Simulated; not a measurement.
# AlPO4 (P3_121): H_O, q = −1, part 2 of 2

Wanted: the geometry of H_O at charge −1 in AlPO4 (P3_121), and the states that it brings. We take a cell of 72 host atoms with 1 O taken out and 1 H put in.

Plane-wave PAW DFT, PBEsol; relaxation and single points of a defect supercell at fixed charge in a uniform background.

So far: The starting structure; Relaxation, PBEsol.

### Step 2. Relaxation, PBEsol (continued)

Level of this step: plane-wave PAW DFT, PBEsol; relaxation of all atoms of a defect supercell at fixed charge in a uniform background.

The steps of the relaxation (22 of 26):

```csv
step,energy less that of the first step (eV),largest force component (eV/Å)
1,0.0000,4.4868
2,-2.3731,2.6679
3,-4.3199,1.2522
5,-5.1709,0.4560
6,-5.3840,0.4540
7,-5.5044,0.3097
8,-5.6081,0.3528
9,-5.6999,0.2163
11,-5.8861,0.2942
12,-5.9973,0.5008
13,-6.0327,0.7938
14,-5.8200,2.9900
15,-6.1157,0.1686
16,-6.1264,0.2135
18,-6.1429,0.0895
19,-6.1467,0.0551
20,-6.1511,0.1023
21,-6.1537,0.0366
22,-6.1546,0.0293
24,-6.1561,0.0380
25,-6.1564,0.0225
26,-6.1566,0.0131
```

Relaxation step 14 was tried and not accepted.

The atoms that moved most (Å, from the sites as typed, ahead of the random displacement, the mean shift of all atoms taken out):

```csv
atom,dx,dy,dz,length
H8,0.687,1.379,-0.267,1.563
Al19,0.425,-0.008,0.261,0.499
O31,0.082,-0.246,0.248,0.359
O16,0.253,0.037,0.133,0.288
P6,-0.223,0.009,-0.159,0.274
Al38,-0.208,0.012,-0.117,0.239
O51,-0.020,0.131,0.187,0.229
O10,-0.201,0.059,-0.086,0.227
```

The largest force component ends at 0.0131 eV/Å, within the tolerance of 0.02 eV/Å. The energy fell by 6.16 eV, counted from the randomly displaced start.

Neighbours of H8 at the end:

```
atom  distance (Å)
Al19         1.617
 O29         2.546
 O67         2.553
 O31         2.587
 O72         2.682
 O28         2.744
  P6         2.817
 O10         2.940
Al56         2.953
 O70         2.958
 P60         2.972
```

Among the bonds that opened: H8–P6 1.54 to 2.82 Å.

### Step 3. Single point on the relaxed structure

Defect states can disperse in a cell of this size, so the energy is taken again at a 2×2×2 shifted mesh, on the relaxed structure. This run also reports how far each state near the gap is spread.

The sampling is now a 2×2×2 shifted mesh.

qm1.point/input.yaml reads:

```yaml
crystal:
  checkpoint: "../qm1.relax.run"
  host: checkpoint
total_charge: -1
basis:
  ecutwfc: 420
  xc_grid: 2
hamiltonian:
  xc: pbesol
kpoints:
  mp_grid: { grid: [2, 2, 2], shift: [0.5, 0.5, 0.5] }
scf:
  occupations: { method: fermi_dirac, width: 0.01 }
  max_iter: 80
output:
  forces: true
  eigenvalues: true
  charged_corrections:
    epsilon: [2.41, 2.41, 2.45]
    static_epsilon: 4.71
    defect_position: [0.29277, 0.421418, 0.449534]
  eigenstates: { localisation: true }
  populations: true
  band_densities: [{ bands: [v1, v1] }, { bands: [c1, c1] }]
  write_density: true
  write_potential: true
  volumetric_format: npy
checkpoint:
  read: "../qm1.relax.run"
  write: "../qm1.point.run"
  compress: false
  write_wavefunctions: false
  write_every: 100000
```

The run is started by

```console
$ dft run input.yaml --threads 4 --pin off --max-ram 7536MiB --backend cpu --events-out ev --progress --plain --runs-dir out
```

Numbers of over 12 decimals in the logs are rounded to 6 here.

The log of the run:

```text
[...]
crystal.checkpoint: the structure is that of <dir>, a `relax` run, at its step 26: its result, under pbesol at a charge of -1 e; 72 atoms read, 0 with a starting moment; crystal.structure_sha256 for this input is
[...]
Crystal: 72 atoms, lattice volume = 946.487 Å³
Basis set: ecut = 420 eV, 18493 PW (Γ), exchange–correlation on 144×144×150 points (8 copies of the dense FFT grid, shifted against one another)
Bands: 262, of which v1, the nominal top of the filled ones, is band 190 counted from 1 (189 counted from 0)
Symmetry: 1 space group operations
[...]
k-points: 4 of 8 (time reversal used)
[...]
Stability of the state it starts from, as read at its close in the unpolarized treatment: not read negative (Ritz values of 1 − χ₀K, real part plus size of imaginary part, from 1.1 to 1.3, by its mixing steps under no symmetry)
[...]
iter 1 solved again at ethr=5.26e-8 eV; its pass at ethr=3.10e-3 eV (dr2=2.00e-4 eV) is discarded
[...]
SCF iter   5: F=-41611.818611 eV  HF=-41611.818611 eV  |F-HF|=3.10e-8  |Δ(HF+E_count)|=   1.18e-7  Δρ=2.89e-6  dr2=6.19e-8  ethr=2.63e-11  ⟨swp⟩=14.8  Hψ=7228  notcnv=0
SCF 1 converged in 5 iterations: F = -41611.818611 eV  dr2 = 6.19e-8
[...]
SCF converged after 5 iterations
Free energy (F): -41611.818611 eV
[...]
Internal energy: -41611.818611 eV  (E = F + TS)
E sigma→0 (E₀):  -41611.818611 eV
Fermi energy:    6.210341 eV
[...]
--- Forces (eV/Å), atoms counted from 1 ---
  atom   1  Al     0.00214676     0.00495522     0.00236327
  atom   2  Al     0.00772549    -0.00469478    -0.00274060
  [... 3 atoms left out ...]
  atom   6  P     -0.01022437     0.01426655    -0.01055619
  [... 1 atom left out ...]
  atom   8  H     -0.00572240     0.00549464    -0.01182300
  [... 1 atom left out ...]
  atom  10  O     -0.00730402     0.00188587    -0.00581014
  [... 2 atoms left out ...]
  atom  13  O      0.00483935    -0.01634111    -0.00977905
  [... 2 atoms left out ...]
  atom  16  O      0.00213955     0.00313743     0.01666412
  [... 1 atom left out ...]
  atom  18  O     -0.01029199    -0.00426454     0.01910082
  atom  19  Al     0.00256441    -0.00068196     0.00726028
  [... 9 atoms left out ...]
  atom  29  O      0.01357044     0.01058097    -0.00388693
  [... 1 atom left out ...]
  atom  31  O     -0.00386239     0.00557877     0.00045592
  atom  32  O      0.00938720     0.00197558    -0.00113701
  [... 40 atoms left out ...]
  max |Σ_I F_I| component: 9.72e-5 eV/Å
--- Charged-cell corrections in eV (Makov–Payne, q = -1.000 e, ε = [2.410, 2.410, 2.450] of the electrons, 4.710 with the ions) ---
[...]
E_corr1          = +0.857489  (monopole, q²α_M/2ε̄L, of the cell on which ε is isotropic)
  F Makov-Payne    = n/a  (the rows are of the electrons' constant alone; dft place-levels tells what screens the charge)
[...]
--- Band table (eV) ---
[...]
[... further k-points left out ...]
--- Löwdin populations: 72 sites ---
  site symbol       q [e]
     0     Al      1.6393
     1     Al      1.6370
  [... 3 atoms left out ...]
     5      P      3.4505
  [... 1 atom left out ...]
     7      H      1.2838
  [... 1 atom left out ...]
     9      O      6.7908
  [... 2 atoms left out ...]
    12      O      6.7944
  [... 2 atoms left out ...]
    15      O      6.7699
  [... 1 atom left out ...]
    17      O      6.7889
    18     Al      2.1062
  [... 9 atoms left out ...]
    28      O      6.7751
  [... 1 atom left out ...]
    30      O      6.7763
    31      O      6.7896
  [... 40 atoms left out ...]
  spilling = 0.014583 (of n_electrons = 380.000000)
--- Band densities, each state counted as filled ---
  window                                       electrons  max residual (eV)  cut levels
  bands: [v1, v1]                               2.000000             2.7e-9           0
  bands: [c1, c1]                               2.000000             1.8e-4           0
```

Elapsed: 50 s, on 4 threads of Intel Xeon Platinum 8223CL at 3.00GHz (Skylake/Cascade Lake), shared host; peak memory 4.4 GiB.

Reading the cycles: dr2 is the Hartree energy of the density residual (eV), the measure of convergence; HF is the Harris–Foulkes estimate of the energy, which meets the free energy F at convergence.

Under PBEsol at a 2×2×2 shifted mesh the largest force component on this structure is 0.02 eV/Å.

States next to the filling edge at the first k-point, on the run's own zero (eigenstates.tsv). The participation number counts the atoms that a state is spread over, of 72; bands count from 0.

| spin | band | energy (eV) | occupation | participation | largest share on | share |
| --- | --- | --- | --- | --- | --- | --- |
| both | 184 | 1.921 | 2.00 | 14.9 | O16 | 0.16 |
| both | 185 | 1.972 | 2.00 | 11.3 | O16 | 0.22 |
| both | 186 | 2.042 | 2.00 | 11.8 | O31 | 0.19 |
| both | 187 | 2.181 | 2.00 | 4.7 | O18 | 0.30 |
| both | 188 | 2.618 | 2.00 | 10.3 | H8 | 0.18 |
| both | 189 | 4.398 | 2.00 | 4.2 | H8 | 0.42 |
| both | 190 | 8.401 | 0.00 | 64.0 | P6 | 0.03 |
| both | 191 | 8.639 | 0.00 | 18.0 | P6 | 0.16 |
| both | 192 | 9.042 | 0.00 | 60.8 | Al19 | 0.03 |
| both | 193 | 9.229 | 0.00 | 53.6 | P6 | 0.05 |
| both | 194 | 9.329 | 0.00 | 59.5 | O63 | 0.03 |

Under PBEsol at the first k-point of a 2×2×2 shifted mesh, the highest filled state is spread over 4 of 72 atoms, and the lowest empty one, 4.00 eV above it, is spread over 64 of 72 atoms.

Valence electrons by atom (Löwdin), nearest atoms first, with the excess over far atoms of the same element, which can also hold differences between inequivalent host sites (the log counts sites from 0):

| atom | distance from the centre (Å) | electrons | excess |
| --- | --- | --- | --- |
| Al19 | 1.34 | 2.106 | 0.489 |
| P6 | 1.42 | 3.451 | 0.673 |
| H8 | 1.56 | 1.284 | - |
| O10 | 2.26 | 6.791 | -0.001 |
| O31 | 2.54 | 6.776 | -0.016 |
| O18 | 2.56 | 6.789 | -0.003 |
| O16 | 2.58 | 6.770 | -0.022 |
| O13 | 2.68 | 6.794 | 0.002 |

Smooth density of the highest filled band in the bc plane at fractional x = 0.293, through the centre, with atoms of Al and P and O within 0.45 Å of it.

Ten steps, logarithmic in the rise over the least value, from '0' (0.00 Å⁻³) to '9' (0.17 Å⁻³), each cell a mean:
```
0000000000000000000000000000
0000000000000000000000000000
0000000000000000000000000000
0000000000000000000000000000
0000000000000000000000000000
0000000000000000000000000000
0110000000000000000000000000
0000000000000000000000000000
0000000000000000000000000000
0000000000110000000000000000
0000002224542000000000100000
0000002237874012100110000000
0010001379984134311332111221
0121011589974255423321112231
0121021367753244322210000000
0000010034431111210000000000
0000000001110111100000000000
0000000000000122100000000000
0000000000000012210000000000
0000000000000025531000000000
0000000000000124421000000000
0000000000000011110000000000
0000000000000000000000000000
0000000000000000000000000000
```
Columns run along b (10.0 Å), rows up along c (11.0 Å). Atoms in or near the plane, at fractional coordinates: Al at (0.27, 0.00), P at (0.27, 0.49), O at (0.06, 0.73), O at (0.44, 0.93), Al at (0.50, 0.36), Al at (0.77, 0.00), P at (0.76, 0.51), O at (0.90, 0.44), O at (0.94, 0.93).

Smooth density of the lowest empty band in the bc plane at fractional x = 0.293, through the centre, with atoms of Al and P and O within 0.45 Å of it.

Ten steps, logarithmic in the rise over the least value, from '0' (0.01 × 1e-2 Å⁻³) to '9' (3.20 × 1e-2 Å⁻³), each cell a mean:
```
1233344444256512333444432575
3332113453489833321134534898
3552211453268635524314432675
5653102344323456632113443224
3333223444445544542233444444
4641234444444244333334444432
5751234444432266413443333321
1211233333333123123333333320
1122222223444333333322223322
3333211124555554444332333333
2332211246766655443443443222
2222223347776655433442332100
1221113566655554310233315651
2321103687655444200023216762
3332212578876422100012203431
3333212567888522111122222233
3333333567787632212223333444
2112344556666521112233344444
2321344555554224202333444442
1112344445443123212334444432
2223444445543200123344444443
4444444455554333334444555544
4444444456654333444544566544
2344554345531123445543454311
```
Columns run along b (10.0 Å), rows up along c (11.0 Å). Atoms in or near the plane, at fractional coordinates: Al at (0.27, 0.00), P at (0.27, 0.49), O at (0.06, 0.73), O at (0.44, 0.93), Al at (0.50, 0.36), Al at (0.77, 0.00), P at (0.76, 0.51), O at (0.90, 0.44), O at (0.94, 0.93).

Valence density in the bc plane at fractional x = 0.293, through the centre, with atoms of Al and P and O within 0.45 Å of it. It is the smooth field of the valence electrons, not physical close to the nuclei.

Ten steps, logarithmic in the rise over the least value, from '_' (0.0 e/Å³) to '@' (6.7 e/Å³), each cell a mean:
```
++::....::--::....--++##%%##++::....::--::....--++##%%##
**==----======::::==**@@@@@@**==----==++==::::--**@@@@@@
**======++++==::::--++##%%##**====++****==--::--++##%%##
++==========--......::==++++======++++++==::....::==++++
++**++==--::..______..::--==++++++==----::..______..--==
####**==::..__________..--++####**--::..__________..--++
%%%%##++::____________..--++####**--..____________..::++
****++--..______________::==++++==::..____....______::==
::--::..............____....::::::......::::::....____..
________..::------::..______________..::--==----....____
________..--==++====::..__________..::--==++====--::....
..____..::--++++++====--....____....--====----++++++==--
::......::--======++++--::::..::::--==++++====**%%@@%%++
--::::--==============----::::::--==++++======**%%@@@@**
--::::--====------------::::..::--======--::::==**####++
....::------::........::........::::::::........--------
------::::....________....::::----::....__________..::::
++++++--..______________..--==++==--..______________..--
++**++--..______________..--**##**==::______________..--
==++==--..______________..--++****==::..____________..--
::::::..............______..--==--::............______..
________..::::::::....______............::::::....______
________..::::::::..........________..::::::::..........
::..____..::::....::--====--::..____..::::....::--======
```
Columns run along b (10.0 Å), rows up along c (11.0 Å). Atoms in or near the plane, at fractional coordinates: Al at (0.27, 0.00), P at (0.27, 0.49), O at (0.06, 0.73), O at (0.44, 0.93), Al at (0.50, 0.36), Al at (0.77, 0.00), P at (0.76, 0.51), O at (0.90, 0.44), O at (0.94, 0.93).

### Step 4. Results

| Item | Value |
| --- | --- |
| charge | −1 |
| total moment | none, the run has no spin polarisation |
| energy gained in the first finished relaxation of this state as set up | 6.16 eV, from the randomly displaced start |
| largest displacement from the ideal sites | 1.56 Å |
| neighbours of H8 | Al 1.62, O 2.55, O 2.55, O 2.59, O 2.68, O 2.74 Å |
| move of H8 off its site | 1.56 Å |
| highest filled state at the first k-point | spread over 4 of 72 atoms |
| lowest empty state at the first k-point | 4.00 eV above it, spread over 64 of 72 atoms |

In words: At charge −1 the cell relaxes by 6.16 eV from its start (a figure that depends in part on that start) in its first finished relaxation; after the last one (PBEsol) atoms stand up to 1.56 Å from the ideal sites; at the first k-point the highest filled state is spread over 4 of 72 atoms and the lowest empty one lies 4.00 eV above it. The energy fell by 6.157 eV from the randomly displaced start; against the sites as typed, H8 ends farthest off, by 1.56 Å, once the mean shift is taken out. H8 ends 1.56 Å from where it was put, so the defect's name tells the start alone. What this leaves open: PBEsol makes the gap too small and tends to spread out bound carriers.

[Logs are printed without paths, hosts, clocks, repeated set-up lines and the standing remarks that a program may print on its own settings, such as how far it seeks lower states.]

[Hosts, paths, dates, database ids (printed as entryN), source tags and the programs' standing remarks are cut or masked in the printed files.]

[A defect's name tells the site on which it was built; relaxed atoms can leave that site.]

[For some hosts the program warned that the k-mesh of the response run may be too coarse for force constants and the static dielectric constant; such warnings are not shown here.]
